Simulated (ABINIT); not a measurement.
# A GW chain in ABINIT: SnS2 (P-3m1), part 2 of 3

Aim: the G0W0 gap of SnS2 (P-3m1) on PBE, step by step.

ABINIT 10.8.3; PBE and many-body steps on it, plane waves. Known limits of the many-body steps: not at the basis limit; no spin-orbit coupling; coarse k mesh.

So far. Step 2 (Ground state): The gap is indirect, with the least direct gap 0.44 eV higher.

### Step 3. Bands along the symmetry lines

Level of this step: DFT, PBE, plane waves, norm-conserving pseudopotentials (ABINIT).

The cheap functional maps the bands first; the places of the edges decide which points the dearer methods must see.

The input, run.abi:

```
acell 3*1.0 Angstrom
rprim 
  3.645599877581 0.000000028408 0.000000000000
  -1.822799963392 3.157182091815 0.000000000000
  0.000000000000 0.000000000000 5.893400000000
ntypat 2
znucl 50 16
natom 3
typat 1 2 2
xred 
  0.000000000000 0.000000000000 0.000000000000
  0.333333333333 0.666666666667 0.252321583226
  0.666666666667 0.333333333333 0.747678416774
pp_dirpath "pseudos"
pseudos "Sn.upf, S.upf"
ecut 38
iscf -2
irdden 1
kptopt 0
nkpt 75
kpt 
  0.00000000 0.00000000 0.00000000
  0.06250000 -0.00000000 0.00000000
  0.12500000 -0.00000001 0.00000000
  0.18750000 -0.00000001 0.00000000
  0.25000001 -0.00000001 0.00000000
  0.31250001 -0.00000001 0.00000000
  0.37500001 -0.00000002 0.00000000
  0.43750001 -0.00000002 0.00000000
  0.50000001 -0.00000002 0.00000000
  0.47916668 0.04166665 0.00000000
  0.45833334 0.08333331 0.00000000
  0.43750001 0.12499998 0.00000000
  0.41666667 0.16666665 0.00000000
  0.39583334 0.20833331 0.00000000
  0.37500001 0.24999998 0.00000000
  0.35416667 0.29166664 0.00000000
  0.33333334 0.33333331 0.00000000
  0.29166667 0.29166665 0.00000000
  0.25000000 0.24999998 0.00000000
  0.20833334 0.20833332 0.00000000
  0.16666667 0.16666665 0.00000000
  0.12500000 0.12499999 0.00000000
  0.08333334 0.08333333 0.00000000
  0.04166667 0.04166666 0.00000000
  0.00000000 0.00000000 0.00000000
  0.00000000 0.00000000 0.06250000
  0.00000000 0.00000000 0.12500000
  0.00000000 0.00000000 0.18750000
  0.00000000 0.00000000 0.25000000
  0.00000000 0.00000000 0.31250000
  0.00000000 0.00000000 0.37500000
  0.00000000 0.00000000 0.43750000
  0.00000000 0.00000000 0.50000000
  0.06250000 -0.00000000 0.50000000
  0.12500000 -0.00000001 0.50000000
  0.18750000 -0.00000001 0.50000000
  0.25000001 -0.00000001 0.50000000
  0.31250001 -0.00000001 0.50000000
  0.37500001 -0.00000002 0.50000000
  0.43750001 -0.00000002 0.50000000
  0.50000001 -0.00000002 0.50000000
  0.47916668 0.04166665 0.50000000
  0.45833334 0.08333331 0.50000000
  0.43750001 0.12499998 0.50000000
  0.41666667 0.16666665 0.50000000
  0.39583334 0.20833331 0.50000000
  0.37500001 0.24999998 0.50000000
  0.35416667 0.29166664 0.50000000
  0.33333334 0.33333331 0.50000000
  0.29166667 0.29166665 0.50000000
  0.25000000 0.24999998 0.50000000
  0.20833334 0.20833332 0.50000000
  0.16666667 0.16666665 0.50000000
  0.12500000 0.12499999 0.50000000
  0.08333334 0.08333333 0.50000000
  0.04166667 0.04166666 0.50000000
  0.00000000 0.00000000 0.50000000
  0.50000001 -0.00000002 0.50000000
  0.50000001 -0.00000002 0.43750000
  0.50000001 -0.00000002 0.37500000
  0.50000001 -0.00000002 0.31250000
  0.50000001 -0.00000002 0.25000000
  0.50000001 -0.00000002 0.18750000
  0.50000001 -0.00000002 0.12500000
  0.50000001 -0.00000002 0.06250000
  0.50000001 -0.00000002 0.00000000
  0.33333334 0.33333331 0.50000000
  0.33333334 0.33333331 0.43750000
  0.33333334 0.33333331 0.37500000
  0.33333334 0.33333331 0.31250000
  0.33333334 0.33333331 0.25000000
  0.33333334 0.33333331 0.18750000
  0.33333334 0.33333331 0.12500000
  0.33333334 0.33333331 0.06250000
  0.33333334 0.33333331 0.00000000
istwfk *1
nband 24
nbdbuf 2
tolwfr 1e-08
nstep 40
prtwf 0
prtvol 0
indata_prefix "in"
outdata_prefix "out"
tmpdata_prefix "tmp"
```

Launch:

```bash
> OMP_NUM_THREADS=1 mpirun -n 8 abinit run.abi > log
```

Numbers of over 12 decimals in the logs are rounded to 6 here.

What it wrote:

```text
.Version 10.8.3 of ABINIT. v10.8.2 released Aug 2026.

 Symmetries : space group P-3 m 1 (#164); Bravais hP (primitive hexag.)
[... echo of the input left out ...]
== DATASET  1 ==================================================================
-   mpi_nproc: 8, omp_nthreads: 1 (-1 if OMP is not activated)

--- !DatasetInfo
iteration_state: {dtset: 1, }
dimensions: {natom: 3, nkpt: 75, mband: 24, nsppol: 1, nspinor: 1, nspden: 1, mpw: 5185, }
cutoff_energies: {ecut:  38.0, pawecutdg:  -1.0, }
electrons: {nelect:   3.40000000E+01, charge:   0.00000000E+00, occopt:   1.00000000E+00, tsmear:   1.00000000E-02, }

 Real(R)+Recip(G) space primitive vectors, cartesian coordinates (Bohr,Bohr^-1):
 R(1)=  6.8891853  0.0000001  0.0000000  G(1)=  0.1451550  0.0838053  0.0000000
 R(2)= -3.4445927  5.9662095  0.0000000  G(2)= -0.0000000  0.1676106  0.0000000
 R(3)=  0.0000000  0.0000000 11.1369120  G(3)=  0.0000000  0.0000000  0.0897915
 Unit cell volume ucvol=  4.5775295E+02 bohr^3
 Angles (23,13,12)=  9.00000000E+01  9.00000000E+01  1.20000000E+02 degrees

 getcut: wavevector=  0.0000  0.0000  0.0000  ngfft=  40  40  64
         ecut(hartree)=     38.000   => boxcut(ratio)=   2.07090

--- Pseudopotential description ------------------------------------------------
- Sn Generated using ONCVPSP code by D. R. Hamann
- 50.00000  22.00000  171031                  znucl, zion, pspdat
12 -101130 2 -1 1628                          pspcod,pspxc,lmax,lloc,mmax
     nproj     2     2     2
  pspatm : epsatm=   27.31087254
         --- l  ekb(1:nproj) -->
             0    9.701792   -0.671203
             1    4.046855   -0.266328
             2   -2.346641   -0.600143
 pspatm: atomic psp has been read  and splines computed

- S Generated using ONCVPSP code by D. R. Hamann
- 16.00000   6.00000  220131                  znucl, zion, pspdat
12 -101130 2 -1 1148                          pspcod,pspxc,lmax,lloc,mmax
     nproj     2     2     2
  pspatm : epsatm=    9.04179067
         --- l  ekb(1:nproj) -->
[...]
pspatm: atomic psp has been read  and splines computed

--------------------------------------------------------------------------------

================================================================================
 prteigrs : about to open file out_EIG
 Non-SCF case, kpt    1 (  0.00000  0.00000  0.00000), residuals and eigenvalues=
  4.79E-09  2.69E-09  4.62E-09  2.79E-09  2.86E-09  3.49E-09  5.73E-09  3.56E-09
  4.24E-09  4.13E-09  3.77E-09  5.55E-09  2.27E-09  3.27E-09  2.51E-09  8.25E-09
  8.81E-09  5.63E-09  2.84E-09  1.90E-09  5.18E-09  9.88E-09  3.37E-08  3.35E-07
 -4.5655E+00 -2.9401E+00 -2.9401E+00 -2.9398E+00 -5.9582E-01 -5.9582E-01
 -5.9422E-01 -5.9324E-01 -5.9324E-01 -3.3102E-01 -2.5662E-01 -3.4596E-02
  1.5326E-01  1.5326E-01  1.6255E-01  1.6255E-01  1.7442E-01  2.4514E-01
[...]
Non-SCF case, kpt    2 (  0.06250 -0.00000  0.00000), residuals and eigenvalues=
[...]
Non-SCF case, kpt    3 (  0.12500 -0.00000  0.00000), residuals and eigenvalues=
[...]
Non-SCF case, kpt   74 (  0.33333  0.33333  0.06250), residuals and eigenvalues=
[...]
Non-SCF case, kpt   75 (  0.33333  0.33333  0.00000), residuals and eigenvalues=
[...]
4.5729E-02  4.5729E-02  5.7998E-02  1.2213E-01  1.2213E-01  2.4638E-01
  4.2699E-01  4.2699E-01  4.5781E-01  4.6674E-01  5.0578E-01  5.0578E-01

--- !ResultsGS
iteration_state: {dtset: 1, }
comment   : Summary of ground state results
lattice_vectors:
- [  6.8891853,   0.0000001,   0.0000000, ]
- [ -3.4445927,   5.9662095,   0.0000000, ]
- [  0.0000000,   0.0000000,  11.1369120, ]
lattice_lengths: [   6.88919,    6.88919,   11.13691, ]
lattice_angles: [ 90.000,  90.000, 120.000, ] # degrees, (23, 13, 12)
lattice_volume:   4.5775295E+02
convergence: {deltae:  0.000E+00, res2:  0.000E+00, residm:  9.981E-09, diffor:  0.000E+00, }
etotal    :  -2.43609114E+02
entropy   :   0.00000000E+00
fermie    :   1.74415791E-01
cartesian_stress_tensor: null
pressure_GPa: null
xred      :
- [  0.0000E+00,   0.0000E+00,   0.0000E+00, Sn]
- [  3.3333E-01,   6.6667E-01,   2.5232E-01,  S]
- [  6.6667E-01,   3.3333E-01,   7.4768E-01,  S]
cartesian_forces: null
force_length_stats: {min: null, max: null, mean: null, }

 Integrated electronic density in atomic spheres:
 ------------------------------------------------
 Atom  Sphere_radius  Integrated_density
[...]
================================================================================

 ----iterations are completed or convergence reached----

 Mean square residual over all n,k,spin=   50.353E-10; max=  99.806E-10
 reduced coordinates (array xred) for    3 atoms
[...]
0.333333333333      0.666666666667      0.252321583226
       0.666666666667      0.333333333333      0.747678416774

 cartesian coordinates (angstrom) at end:
    1      0.000000     0.000000     0.000000
    2     -1.6401e-08     2.104788     1.487032
    3      1.822800     1.052394     4.406368
 length scales=  1.889726125908  1.889726125908  1.889726125908 bohr
              =  1.000000000000  1.000000000000  1.000000000000 angstroms
 prteigrs : about to open file out_EIG
 Eigenvalues (hartree) for nkpt=  75  k points:
 kpt#   1, nband= 24, wtk=  1.00000, kpt=  0.0000  0.0000  0.0000 (reduced coord)
[...]
kpt#   2, nband= 24, wtk=  1.00000, kpt=  0.0625  0.0000  0.0000 (reduced coord)
[...]
kpt#   3, nband= 24, wtk=  1.00000, kpt=  0.1250 -0.0000  0.0000 (reduced coord)
[...]
kpt#  74, nband= 24, wtk=  1.00000, kpt=  0.3333  0.3333  0.0625 (reduced coord)
[...]
kpt#  75, nband= 24, wtk=  1.00000, kpt=  0.3333  0.3333  0.0000 (reduced coord)
[...]
-0.59225   -0.24071   -0.24071   -0.08680    0.04573    0.04573    0.05800    0.12213
   0.12213    0.24638    0.42699    0.42699    0.45781    0.46674    0.50578    0.50578

== END DATASET(S) ==============================================================
================================================================================

 -outvars: echo values of variables after computation  --------
            nband          24
             nkpt          75
          spgroup         164
 [... the other variables as echoed above ...]

 Calculation completed.
```

Elapsed: 18 s, on 8 MPI ranks of Arm Neoverse V2, shared host; peak memory 0.65 GiB; 2.3 min of CPU time.

This step gave:

```yaml
gap: 1.375 eV
k_of_the_valence_top: 0.0833, 0.0833, 0
k_of_the_conduction_bottom: 0.5, 0, 0.3125
least_direct_gap: 1.891 eV
```

The gap is 1.375 eV, −0.072 eV from the run before at this level.

The electronic bands at the labelled points (eV, zero at the top of the highest filled band):

| point | band 14 | band 15 | band 16 | band 17 | band 18 | band 19 | band 20 | band 21 |
| --- | --- | --- | --- | --- | --- | --- | --- | --- |
| Γ | -0.60 | -0.35 | -0.35 | -0.03 | 1.90 | 3.69 | 5.44 | 5.44 |
| halfway | -2.17 | -1.81 | -0.21 | -0.14 | 2.58 | 4.66 | 6.12 | 6.24 |
| M | -2.77 | -2.50 | -1.08 | -0.29 | 1.70 | 4.45 | 5.88 | 6.04 |
| halfway | -3.13 | -2.72 | -1.19 | -1.13 | 2.03 | 5.75 | 6.09 | 6.69 |
| K | -3.53 | -3.20 | -1.45 | -1.45 | 1.93 | 6.85 | 6.85 | 7.68 |
| halfway | -3.25 | -1.27 | -1.16 | -0.17 | 2.72 | 5.68 | 5.73 | 6.39 |
| Γ | -0.60 | -0.35 | -0.35 | -0.03 | 1.90 | 3.69 | 5.44 | 5.44 |
| halfway | -0.66 | -0.66 | -0.27 | -0.27 | 2.61 | 3.73 | 5.31 | 5.31 |
| A | -0.70 | -0.70 | -0.21 | -0.21 | 3.10 | 3.76 | 5.18 | 5.18 |
| halfway | -1.66 | -1.63 | -1.33 | -0.40 | 2.31 | 5.14 | 6.25 | 6.37 |
| L | -2.32 | -1.83 | -0.76 | -0.66 | 1.43 | 4.65 | 5.47 | 6.34 |
| halfway | -3.39 | -2.59 | -0.58 | -0.41 | 2.30 | 5.10 | 5.83 | 6.25 |
| H | -4.06 | -3.58 | -0.37 | -0.37 | 2.97 | 5.25 | 5.25 | 6.99 |
| halfway | -2.58 | -1.76 | -0.87 | -0.76 | 2.71 | 5.34 | 6.32 | 6.32 |
| A | -0.70 | -0.70 | -0.21 | -0.21 | 3.10 | 3.76 | 5.18 | 5.18 |
| jump to L | -2.32 | -1.83 | -0.76 | -0.66 | 1.43 | 4.65 | 5.47 | 6.34 |
| halfway | -2.42 | -2.38 | -0.75 | -0.47 | 1.42 | 4.56 | 6.19 | 6.42 |
| M | -2.77 | -2.50 | -1.08 | -0.29 | 1.70 | 4.45 | 5.88 | 6.04 |
| jump to H | -4.06 | -3.58 | -0.37 | -0.37 | 2.97 | 5.25 | 5.25 | 6.99 |
| halfway | -3.83 | -3.39 | -0.90 | -0.90 | 2.42 | 5.99 | 5.99 | 7.36 |
| K | -3.53 | -3.20 | -1.45 | -1.45 | 1.93 | 6.85 | 6.85 | 7.68 |

### Step 4. Empty states on the mesh, 3×3×2 mesh, 179 bands

The sums over transitions need many empty states on a uniform mesh; this step solves for them.

The input, run.abi:

```
acell 3*1.0 Angstrom
rprim 
  3.645599877581 0.000000028408 0.000000000000
  -1.822799963392 3.157182091815 0.000000000000
  0.000000000000 0.000000000000 5.893400000000
ntypat 2
znucl 50 16
natom 3
typat 1 2 2
xred 
  0.000000000000 0.000000000000 0.000000000000
  0.333333333333 0.666666666667 0.252321583226
  0.666666666667 0.333333333333 0.747678416774
pp_dirpath "pseudos"
pseudos "Sn.upf, S.upf"
ecut 38
ngkpt 3 3 2
nshiftk 1
shiftk 0 0 0
kptopt 1
chksymbreak 0
irdden 1
istwfk *1
nband 179
prtvol 0
optdriver 6
gwr_task "HDIAGO"
paral_kgb 0
occopt 1
indata_prefix "in"
outdata_prefix "out"
tmpdata_prefix "tmp"
```

What it wrote:

```text
[banner, memory and clock lines left out]
.Version 10.8.3 of ABINIT. v10.8.2 released Aug 2026.

 Symmetries : space group P-3 m 1 (#164); Bravais hP (primitive hexag.)
[... echo of the input left out ...]
== DATASET  1 ==================================================================
-   mpi_nproc: 8, omp_nthreads: 1 (-1 if OMP is not activated)

--- !DatasetInfo
iteration_state: {dtset: 1, }
dimensions: {natom: 3, nkpt: 6, mband: 179, nsppol: 1, nspinor: 1, nspden: 1, mpw: 5179, }
cutoff_energies: {ecut:  38.0, pawecutdg:  -1.0, }
electrons: {nelect:   3.40000000E+01, charge:   0.00000000E+00, occopt:   1.00000000E+00, tsmear:   1.00000000E-02, }

.Using double precision arithmetic; gwpc =  8

- Reading GS density from: in_DEN

--- Pseudopotential description ------------------------------------------------
- Sn Generated using ONCVPSP code by D. R. Hamann
- 50.00000  22.00000  171031                  znucl, zion, pspdat
12 -101130 2 -1 1628                          pspcod,pspxc,lmax,lloc,mmax
     nproj     2     2     2
  pspatm : epsatm=   27.31087254
         --- l  ekb(1:nproj) -->
             0    9.701792   -0.671203
             1    4.046855   -0.266328
             2   -2.346641   -0.600143
 pspatm: atomic psp has been read  and splines computed

- S Generated using ONCVPSP code by D. R. Hamann
- 16.00000   6.00000  220131                  znucl, zion, pspdat
12 -101130 2 -1 1148                          pspcod,pspxc,lmax,lloc,mmax
     nproj     2     2     2
  pspatm : epsatm=    9.04179067
         --- l  ekb(1:nproj) -->
             0    6.774234    0.542270
             1    3.022426    0.737017
             2   -5.033160   -1.531047
 pspatm: atomic psp has been read  and splines computed

   1.54341143E+03                                ecore*ucvol(ha*bohr**3)

 Total charge density [el/Bohr^3]
)     Maximum=    3.3217E+00  at reduced coord.    0.9500    0.9000    0.9844
)     Minimum=    1.3332E-03  at reduced coord.    0.0000    0.0000    0.5000
   Integrated=    3.4000E+01

 === KS gaps after direct diagonalization ===
 Indirect band gap semiconductor
 Fundamental gap:     1.875 (eV)
   VBM:     4.746 (eV) at k: [ 0.0000E+00,  0.0000E+00,  0.0000E+00]
   CBM:     6.621 (eV) at k: [ 3.3333E-01,  0.0000E+00,  5.0000E-01]
 Direct gap:         1.924 (eV) at k: [ 0.0000E+00,  0.0000E+00,  0.0000E+00]

== END DATASET(S) ==============================================================

 -outvars: echo values of variables after computation  --------
           etotal      0.0000000000E+00
            nband         179
             nkpt           6
          spgroup         164
 [... the other variables as echoed above ...]

 Calculation completed.
```

The job ended after 70 s (8 MPI ranks; peak memory 10 GiB; 9.3 min of CPU time).

Numbers from this step:

| Property | Result |
| --- | --- |
| gap | 1.875 eV |
| k of the valence top | 0, 0, 0 |
| k of the conduction bottom | 0.3333, 0, 0.5 |
| least direct gap | 1.924 eV |
| k points computed | 6 |
| lowest point of the top converged band, above the valence top | 89.3866 eV |

On this mesh the gap is 1.875 eV. The earlier step found 1.447 eV, so this mesh misses an edge.

### Step 5. Screening, 3×3×2 mesh, 171 bands, screening to 163.3 eV

The RPA dielectric matrix is built and inverted for each q.

This step: RPA screening on PBE, plane waves, norm-conserving pseudopotentials.

run.abi: that of step 4 with these lines changed.

```diff
@@ -21,10 +21,11 @@
 chksymbreak 0
-irdden 1
 istwfk *1
-nband 179
-prtvol 0
-optdriver 6
-gwr_task "HDIAGO"
-paral_kgb 0
 occopt 1
+irdwfk 1
+optdriver 3
+nband 171
+ecuteps 6
+inclvkb 2
+awtr 1
+symchi 1
 indata_prefix "in"
```

What it wrote:

```text
.Version 10.8.3 of ABINIT. v10.8.2 released Aug 2026.

 Symmetries : space group P-3 m 1 (#164); Bravais hP (primitive hexag.)
[... echo of the input left out ...]
== DATASET  1 ==================================================================
-   mpi_nproc: 8, omp_nthreads: 1 (-1 if OMP is not activated)

--- !DatasetInfo
iteration_state: {dtset: 1, }
dimensions: {natom: 3, nkpt: 6, mband: 171, nsppol: 1, nspinor: 1, nspden: 1, mpw: 5179, }
cutoff_energies: {ecut:  38.0, pawecutdg:  -1.0, }
electrons: {nelect:   3.40000000E+01, charge:   0.00000000E+00, occopt:   1.00000000E+00, tsmear:   1.00000000E-02, }

 SCREENING: Calculation of the susceptibility and dielectric matrices

 Based on a program developped by R.W. Godby, V. Olevano, G. Onida, and L. Reining.
 Incorporated in ABINIT by V. Olevano, G.-M. Rignanese, and M. Torrent.
.Using double precision arithmetic ; gwpc =  8

[... cell and pseudopotentials left out ...]
--------------------------------------------------------------------------------

 ==== K-mesh for the wavefunctions ====
 Number of points in the irreducible wedge :     6
[... list of points left out ...]
 Together with 12 symmetry operations and time-reversal symmetry
 yields    18 points in the full Brillouin Zone.

 ==== Q-mesh for the screening function ====
 Number of points in the irreducible wedge :     6
[... list of points left out ...]
 Together with 12 symmetry operations and time-reversal symmetry
 yields    18 points in the full Brillouin Zone.

 setmesh: FFT mesh size selected  =    24x   24x   45
          total number of points  =        25920

 vcoul_init : cutoff-mode = AUXILIARY_FUNCTION
 q-points for optical limit:   1
     1)      0.000010    0.000020    0.000030

- screening: taking advantage of time-reversal symmetry
- Maximum band index for partially occupied states nbvw = 17
- Remaining bands to be divided among processors   nbcw = 154
- Number of bands treated by each node ~19

 Number of electrons calculated from density =   34.0000; Expected =   34.0000
 average of density, n =  0.074276
 r_s =    1.4758
 omega_plasma =   26.2893 [eV]

 calculating chi0 at frequencies [eV] :
  1    0.000000E+00    0.000000E+00
  2    0.000000E+00    2.628933E+01

--------------------------------------------------------------------------------
  q-point number  1        q = ( 0.000000, 0.000000, 0.000000) [r.l.u.]
--------------------------------------------------------------------------------
[... chi0 elements left out ...]
 For q-point:  0.000010 0.000020 0.000030
  dielectric constant =  11.3978
  dielectric constant without local fields =  13.2720

  Average fulfillment of the sum rule on Im[epsilon] for q-point    1 :     72.01  [%]
[... wings left out ...]
  q-point number  2        q = ( 0.333333, 0.000000, 0.000000) [r.l.u.]
--------------------------------------------------------------------------------
[... chi0 elements left out ...]
  Average fulfillment of the sum rule on Im[epsilon] for q-point    2 :     75.89  [%]

 [... 4 further q-points ...]
```

Elapsed: 16 s, on 8 MPI ranks; peak memory 1.5 GiB; 2.1 min of CPU time.

Numbers from this step:

```
ε∞ with local fields, on this mesh, along the program's q direction : 11.40
the same without local fields                                       : 13.27
plasma frequency                                                    : 26.29 eV
plane waves in the screening matrix                                 : 313
```

Local fields lower ε∞ by 14 %. On a Γ-centred mesh this coarse the value itself is usually too large, while a short band sum pulls it down.

(Part 2 of 3 ends here.)

[Paths, hosts, dates, memory and timing lines, banners, echoed tables and standing remarks are left out of the program output.]

[Logs are printed without paths, hosts, clocks, repeated set-up lines and the standing remarks that a program may print on its own settings, such as how far it seeks lower states.]

[Runs of the session that timed out or met a known fault of the program may be left out.]

[Hosts, paths, dates, database ids (printed as entryN), source tags and the programs' standing remarks are cut or masked in the printed files.]

[G0W0 gaps are taken among the corrected bands and points alone; a level outside them can change the order at an edge.]

[Where the unnamed code stands beside ABINIT at settings called matched, ABINIT's density can come from a denser mesh and the files from another edition; pairs whose starting gaps differed by over 0.03 eV were left out, so agreement reads better than it is.]
